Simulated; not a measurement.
# Charge state 0 of O_F in LaOF (P4/nmm), part 2 of 3

Aim: the structure, spin and electronic states of O_F in LaOF (P4/nmm) with charge 0. The model is a cell of 72 host atoms with 1 F taken out and 1 O put in.

Plane-wave PAW DFT, PBEsol and r2SCAN; relaxation and single points of a defect supercell.

So far: The structure; Relaxation, PBEsol.

## 2. Relaxation, PBEsol (continued)

Level of this step: plane-wave PAW DFT, PBEsol; relaxation of all atoms of a defect supercell.

Step by step:

```csv
step,energy less that of the first step (eV),largest force component (eV/Å)
1,0.0000,0.8219
2,0.8982,1.4236
3,-0.7677,0.1491
4,-0.7671,0.3457
5,-0.7863,0.1215
6,-0.7900,0.0196
7,-0.7900,0.0195
```

Relaxation steps 2, 4 were tried and not accepted.

The atoms that moved most (Å, from the sites as typed, ahead of the random displacement, the mean shift of all atoms taken out):

| atom | dx | dy | dz | length |
| --- | --- | --- | --- | --- |
| La60 | 0.000 | -0.083 | -0.073 | 0.110 |
| La59 | 0.001 | 0.082 | -0.073 | 0.109 |
| La38 | 0.074 | 0.001 | 0.075 | 0.105 |
| La39 | -0.072 | 0.001 | 0.072 | 0.102 |
| F67 | 0.049 | 0.052 | 0.002 | 0.071 |
| F68 | -0.048 | -0.052 | 0.002 | 0.071 |
| F69 | -0.043 | 0.050 | 0.000 | 0.066 |
| F33 | 0.042 | -0.050 | 0.002 | 0.065 |

The largest force component ends at 0.0195 eV/Å, within the tolerance of 0.02 eV/Å. The energy fell by 0.79 eV, counted from the randomly displaced start.

Neighbours of O72 at the end:

```
atom  distance (Å)
La60         2.461
La59         2.469
La38         2.524
La39         2.531
 O63         2.895
 F69         2.918
 F33         2.926
 F67         2.927
 F68         2.930
 O45         2.959
```

## 3. Single point on the relaxed structure

Defect states can disperse in a cell of this size, so the energy is taken again at a 2×2×2 shifted mesh, on the relaxed structure. This run also reports how far each state near the gap is spread, and the spin density at the nuclei.

The sampling is now a 2×2×2 shifted mesh.

q0_M1.point/input.yaml reads:

```yaml
crystal:
  checkpoint: "../q0_M1.relax.run"
  host: checkpoint
basis:
  ecutwfc: 420
  xc_grid: 2
hamiltonian:
  xc: pbesol
kpoints:
  mp_grid: { grid: [2, 2, 2], shift: [0.5, 0.5, 0.5] }
magnetization:
  spin_polarized: true
  initial_magnetization: 1
  spin_locking: { lock_magnetization: hard }
scf:
  occupations: { method: fermi_dirac, width: 0.01 }
  max_iter: 60
output:
  forces: true
  eigenvalues: true
  charged_corrections:
    epsilon: [3.78, 3.78, 3.33]
    static_epsilon: [17.99, 17.99, 12.96]
    defect_position: [0.666667, 0.666667, 0.5]
  eigenstates: { localisation: true }
  populations: true
  efg: {}
  band_densities: [{ bands: [v1, v1] }, { bands: [c1, c1] }]
  write_density: true
  write_potential: true
  volumetric_format: npy
  elf: true
checkpoint:
  read: "../q0_M1.relax.run"
  write: "../q0_M1.point.run"
  compress: false
  write_wavefunctions: false
  write_every: 100000
```

Command:

```console
dft run input.yaml --threads 4 --pin off --max-ram 7536MiB --backend cpu --events-out ev --progress --plain --runs-dir out
```

Numbers of over 12 decimals in the logs are rounded to 6 here.

The program printed:

```text
[...]
crystal.checkpoint: the structure is that of <dir>, a `relax` run, at its step 7: its result, under pbesol at a charge of 0 e; 72 atoms read, 0 with a starting moment; crystal.structure_sha256 for this input is
La: projections on atomic orbitals take those of the free atom [Kr 4d10] 4f0 5s2 5p6 5d1 6s2, of charge +0.00 (hamiltonian.pseudopotentials.projection_atoms); the dataset's partial waves leave at most 1.9e-5 of an orbital's norm unspanned inside its sphere
La: output.efg is read without spin–orbit coupling, which moves field gradients at and beside such atoms by some per cent and up to a factor of two; PAW files take it under magnetization.noncollinear and magnetization.spin_orbit
[...]
Crystal: 72 atoms, lattice volume = 1131.773 Å³
Basis set: ecut = 420 eV, 22109 PW (Γ), exchange–correlation on 128×160×160 points (8 copies of the dense FFT grid, shifted against one another)
Bands: 360, of which v1, the nominal top of the filled ones, is band 288 counted from 1 (287 counted from 0)
Symmetry: 1 space group operations
[...]
k-points: 4 of 8 (time reversal used)
[...]
Starting moments: Σ|m| = 1 μB on 72 of 72 sites; this step starts from the density that it was given
[...]
SCF iter   1: F=—  HF=-180449.691626 eV  |F-HF|=—  |Δ(HF+E_count)|=         —  Δρ=2.95e-3 (↑3.94e-5 ↓2.95e-3)  dr2=1.80e-1  dr2_m=2.24e-2  M=1.000 μB ∫|m|=1.125 μB  β_m=0.30  ethr=3.11e-5  ⟨swp⟩=6.0  Hψ=17025  notcnv=0
[...]
spin=Collinear: Kerker preconditioning applied to the charge; magnetization (m = ρ↑ − ρ↓) channel mixes plain (no charge-response kernel on spin).
SCF iter   2: F=—  HF=-180449.686572 eV  |F-HF|=—  |Δ(HF+E_count)|=   5.05e-3  Δρ=9.65e-4 (↑4.78e-4 ↓9.65e-4)  dr2=1.21e-2  dr2_m=2.25e-3  M=1.000 μB ∫|m|=1.111 μB  β_m=0.31  ethr=3.11e-5  ⟨swp⟩=6.5  Hψ=4534  notcnv=0
[...]
SCF iter  20: F=-180449.684447 eV  HF=-180449.684447 eV  |F-HF|=3.67e-9  |Δ(HF+E_count)|=   1.98e-9  Δρ=4.01e-7 (↑1.89e-7 ↓4.01e-7)  dr2=6.36e-9  dr2_m=4.60e-10  M=1.000 μB ∫|m|=1.111 μB  ethr=5.53e-12  ⟨swp⟩=7.0  Hψ=14040  notcnv=0
SCF 1 converged in 20 iterations: F = -180449.684447 eV  dr2 = 6.36e-9
[...]
SCF converged after 20 iterations
Stability checked in part: among states of this total moment the steps that led to this state did not find it unstable. No probe was made; neither looks for a lower state of another moment (fixed_total_moment; see scf.lower_state_search)
Magnetization: 1.0000 μB (288.0000 up, 287.0000 down)
Absolute magnetization: 1.1151 μB (∫|ρ↑−ρ↓|, with the PAW one-centre terms)
[...]
Per-site moments (μB) at R_I (Å): [(0.000351291, 0.973147), (0.000708932, 0.976884), (0.00069273, 0.977144), [... 69 left out ...]
Free energy (F): -180449.684447 eV
[...]
Internal energy: -180449.676182 eV  (E = F + TS)
E sigma→0 (E₀):  -180449.680314 eV
Entropy (-TS):   -0.008265 eV (-0.115 meV/atom)
Fermi energy:    8.249060 (↑ 10.548175, ↓ 8.248990) eV
[...]
--- Forces (eV/Å), atoms counted from 1 ---
  atom   1  La     0.03508429     0.02441932     0.04445479
  atom   2  La    -0.02217823    -0.00146370     0.02812776
  [... 30 atoms left out ...]
  atom  33  F      0.00879979    -0.00166213    -0.01600489
  [... 4 atoms left out ...]
  atom  38  La     0.04202979     0.00079821     0.04559759
  atom  39  La    -0.06517150     0.00344713     0.07023391
  [... 5 atoms left out ...]
  atom  45  O      0.00414343    -0.00443372     0.00230676
  [... 13 atoms left out ...]
  atom  59  La    -0.01372414     0.02949090    -0.00752942
  atom  60  La    -0.00189424    -0.01274471    -0.01583149
  [... 6 atoms left out ...]
  atom  67  F      0.01486585     0.00380314    -0.00864288
  atom  68  F     -0.01264168    -0.00496644    -0.00926260
  atom  69  F     -0.01229927     0.00875134    -0.00796276
  [... 2 atoms left out ...]
  atom  72  O      0.01023651    -0.01701929    -0.12606120
  max |Σ_I F_I| component: 1.83e-5 eV/Å
--- PAW observables at the nuclei: V_zz in 10²¹ V/m², potentials from the cell's mean, atoms counted from 1 ---
  [... 64 lines on atoms farther from the defect left out ...]
  atom  33  F  V_zz =    +0.313796   η = 0.3917   by run symmetry: allowed
            electrostatic potential = -741.965971 V   contact ρ = 3109.579190 e/Å³   contact ρ_s (e/Å³): all electrons -0.001309, valence +0.002515
  [... 8 lines on atoms farther from the defect left out ...]
  atom  38  La V_zz =    -4.886773   η = 0.1038   by run symmetry: allowed
[...]
atom  39  La V_zz =    -4.807611   η = 0.0522   by run symmetry: allowed
[...]
atom  45  O  V_zz =    +0.598670   η = 0.5459   by run symmetry: allowed
[...]
atom  59  La V_zz =    -4.428505   η = 0.4521   by run symmetry: allowed
[...]
atom  60  La V_zz =    -4.408822   η = 0.4052   by run symmetry: allowed
[...]
atom  67  F  V_zz =    +0.268367   η = 0.6802   by run symmetry: allowed
[...]
atom  68  F  V_zz =    +0.260593   η = 0.6257   by run symmetry: allowed
[...]
atom  69  F  V_zz =    +0.325544   η = 0.4019   by run symmetry: allowed
[...]
atom  72  O  V_zz =    +3.436774   η = 0.4876   by run symmetry: allowed
[...]
--- Band table (eV; the first three rows and the last of 8) ---
[...]
[... further k-points left out ...]
--- Löwdin populations: 72 sites ---
  site symbol       q [e]    m [muB]
     0     La     10.0338    -0.0017
     1     La     10.0320    -0.0008
  [... 30 atoms left out ...]
    32      F      7.4069     0.0021
  [... 4 atoms left out ...]
    37     La     10.0383    -0.0041
    38     La     10.0385    -0.0042
  [... 5 atoms left out ...]
    44      O      6.4747     0.0391
  [... 13 atoms left out ...]
    58     La     10.0455    -0.0005
    59     La     10.0474     0.0001
  [... 6 atoms left out ...]
    66      F      7.4069     0.0018
    67      F      7.4072     0.0018
    68      F      7.4067     0.0021
  [... 2 atoms left out ...]
    71      O      6.5477     0.1988
  spilling = 0.002085 (of n_electrons = 575.000000)
--- Band densities, each state counted as filled ---
  window                                       electrons  max residual (eV)  cut levels
  bands: [v1, v1]                    1.000000 + 1.000000             1.4e-8           0
  bands: [c1, c1]                    1.000000 + 1.000000             1.6e-4           0
```

The job ended after 8.4 min (4 threads of Arm Neoverse V2, shared host; peak memory 5.5 GiB).

Under PBEsol at a 2×2×2 shifted mesh the largest force component on this structure is 0.13 eV/Å, so it isn't at rest in these settings.

From eigenstates.tsv, first k-point; energies on the run's zero. The participation number counts the atoms that a state is spread over, of 72; bands count from 0.

```
spin  band  energy (eV)  occupation  participation  largest share on  share
down   281        8.029        1.00           21.7               O72   0.14
down   282        8.070        1.00           23.2               O64   0.08
down   283        8.095        1.00           30.6               O72   0.06
down   284        8.107        1.00           13.1               O72   0.23
down   285        8.129        1.00           15.0               O72   0.18
down   286        8.210        0.98           22.3               O72   0.14
down   287        8.271        0.10           12.7               O72   0.22
down   288       12.919        0.00           49.7               La4   0.04
down   289       12.925        0.00           48.9               La3   0.03
down   290       13.012        0.00           50.1               La6   0.03
down   291       13.032        0.00           50.7              La20   0.04
  up   282        7.999        1.00           12.7               O72   0.23
  up   283        8.027        1.00           17.6               O72   0.17
  up   284        8.047        1.00           31.3               O26   0.05
  up   285        8.077        1.00           27.3               O43   0.07
  up   286        8.149        1.00           31.0               O72   0.06
  up   287        8.156        1.00           29.7               O72   0.07
  up   288       12.915        0.00           50.0               La4   0.04
  up   289       12.922        0.00           49.2               La3   0.03
  up   290       13.008        0.00           50.3               La6   0.03
  up   291       13.027        0.00           51.1              La20   0.04
  up   292       13.039        0.00           53.3              La24   0.03
```

Löwdin populations of the atoms near the centre, and their excess over far atoms of the same element, which can also hold differences between inequivalent host sites (the log counts sites from 0):

| atom | distance from the centre (Å) | electrons | excess |
| --- | --- | --- | --- |
| O72 | 0.05 | 6.548 | 0.052 |
| La59 | 2.49 | 10.046 | 0.018 |
| La38 | 2.50 | 10.038 | 0.011 |
| La60 | 2.50 | 10.047 | 0.020 |
| La39 | 2.50 | 10.039 | 0.011 |
| O45 | 2.91 | 6.475 | -0.021 |
| F33 | 2.92 | 7.407 | -0.015 |
| F68 | 2.92 | 7.407 | -0.014 |

The largest moments in the atoms' spheres: O72 0.18, O25 0.07, O26 0.06, O63 0.05, O64 0.04, O65 0.04 μB.

Isotropic hyperfine couplings from the contact spin densities (Fermi contact term with core polarisation, no dipolar part), the largest:

```
atom  isotope  distance from the centre (Å)  contact spin density (e/Å³)  A (MHz)
La38    139La                          2.50                      -0.0713     -6.7
La39    139La                          2.50                      -0.0711     -6.7
La55    139La                          6.11                      -0.0559     -5.3
La19    139La                          6.11                      -0.0523     -4.9
 O72      17O                          0.05                       0.0524     -4.7
La59    139La                          2.49                      -0.0430     -4.1
La60    139La                          2.50                      -0.0421     -4.0
La22    139La                          6.26                      -0.0414     -3.9
La58    139La                          4.80                      -0.0387     -3.6
La40    139La                          6.10                      -0.0371     -3.5
```

Spin density in the ac plane at fractional y = 0.667, through the centre, with atoms of La and O and F within 0.45 Å of it.

Values in e/Å³, 13 rows by 16 columns, each cell a mean:
```
0.00 0.00 0.00 0.00 0.00 0.00 0.00 0.00 0.00 0.00 0.00 0.00 0.00 0.00 0.00 0.00
0.00 0.00 0.00 0.00 0.00 0.00 0.00 0.00 0.00 0.00 0.00 0.00 0.00 0.00 0.00 0.00
0.00 0.00 0.00 0.00 0.00 0.00 0.00 0.00 0.00 0.00 0.02 0.02 0.00 0.00 0.00 0.00
0.00 0.00 0.00 0.00 0.00 0.00 0.00 0.00 0.00 0.01 0.03 0.02 0.00 0.00 0.00 0.00
0.00 0.00 0.00 0.00 0.00 0.00 0.00 0.00 0.00 0.00 0.00 0.00 0.00 0.00 0.00 0.00
0.00 0.00 0.00 0.00 0.00 0.00 0.00 0.00 0.00 0.00 0.01 0.01 0.00 0.00 0.00 0.00
0.00 0.00 0.00 0.00 0.00 0.00 0.00 0.00 0.00 0.02 0.11 0.07 0.01 0.00 0.00 0.00
0.00 0.00 0.00 0.00 0.00 0.00 0.00 0.00 0.00 0.00 0.00 0.00 0.00 0.00 0.00 0.00
0.00 0.00 0.00 0.00 0.00 0.00 0.00 0.00 0.00 0.00 0.00 0.00 0.00 0.00 0.00 0.00
0.00 0.00 0.00 0.00 0.00 0.00 0.00 0.00 0.00 0.01 0.03 0.02 0.00 0.00 0.00 0.00
0.00 0.00 0.00 0.00 0.00 0.00 0.00 0.00 0.00 0.00 0.00 0.00 0.00 0.00 0.00 0.00
0.00 0.00 0.00 0.00 0.00 0.00 0.00 0.00 0.00 0.00 0.00 0.00 0.00 0.00 0.00 0.00
0.00 0.00 0.00 0.00 0.00 0.00 0.00 0.00 0.00 0.00 0.00 0.00 0.00 0.00 0.00 0.00
```
Columns run along a (9.0 Å), rows up along c (11.6 Å). Atoms in or near the plane, at fractional coordinates: La at (0.17, 0.14), O at (0.67, 0.25), F at (0.67, 0.00), La at (0.17, 0.64), O at (0.67, 0.75), O at (0.67, 0.50).

Electrostatic potential energy in the ac plane at fractional y = 0.667, through the centre, with atoms of La and O and F within 0.45 Å of it. With pseudopotentials it is smooth inside the atoms' cores, unlike the true potential.

Values in eV, 13 rows by 16 columns, each cell a mean:
```
 12  13  13  13  13  12   9   6   8   8  -9  -4  10   7   7  10
 11  13  13  13  12   9  -1 -12  -5   7  12  11   4  -9 -10   3
 12  12  11  12  13  11   5   0   3   6 -11  -6   7   1   0   7
 10   0 -13 -11   4  11  12  12  12   7 -18 -12  11  12  12  12
  5 -23 -21 -27 -13   9  13  13  12  12  13  12  12  12  13  12
  9  -4 -18 -15   2  11  13  13  13  12   0   4  13  13  13  13
 13  12  10  11  12  12  12  11  12   5 -26 -19  10  11  11  12
 12  13  13  13  13  11   4  -5  -2   8  10  10   6  -5  -4   6
 12  13  13  13  13  10   1 -12  -7   7  10  10   3 -11  -9   5
 12   9   4   5  10  12  10   9  10   4 -27 -20   9   9   9  11
  7 -16 -25 -26  -7  10  13  13  13  11   0   3  12  13  13  13
  7 -17 -25 -26  -8   9  13  13  12  12  13  13  12  12  13  12
 12   8   3   4   9  12  13  13  13   7 -20 -13  11  13  13  13
```
Columns run along a (9.0 Å; values clipped at the 3rd and 97th percentile), rows up along c (11.6 Å). Atoms in or near the plane, at fractional coordinates: La at (0.17, 0.14), O at (0.67, 0.25), F at (0.67, 0.00), La at (0.17, 0.64), O at (0.67, 0.75), O at (0.67, 0.50).

(Continued in part 3 of 3.)

[Logs are printed without paths, hosts, clocks, repeated set-up lines and the standing remarks that a program may print on its own settings, such as how far it seeks lower states.]

[Hosts, paths, dates, database ids (printed as entryN), source tags and the programs' standing remarks are cut or masked in the printed files.]

[A defect's name tells the site on which it was built; relaxed atoms can leave that site.]

[For some hosts the program warned that the k-mesh of the response run may be too coarse for force constants and the static dielectric constant; such warnings are not shown here.]
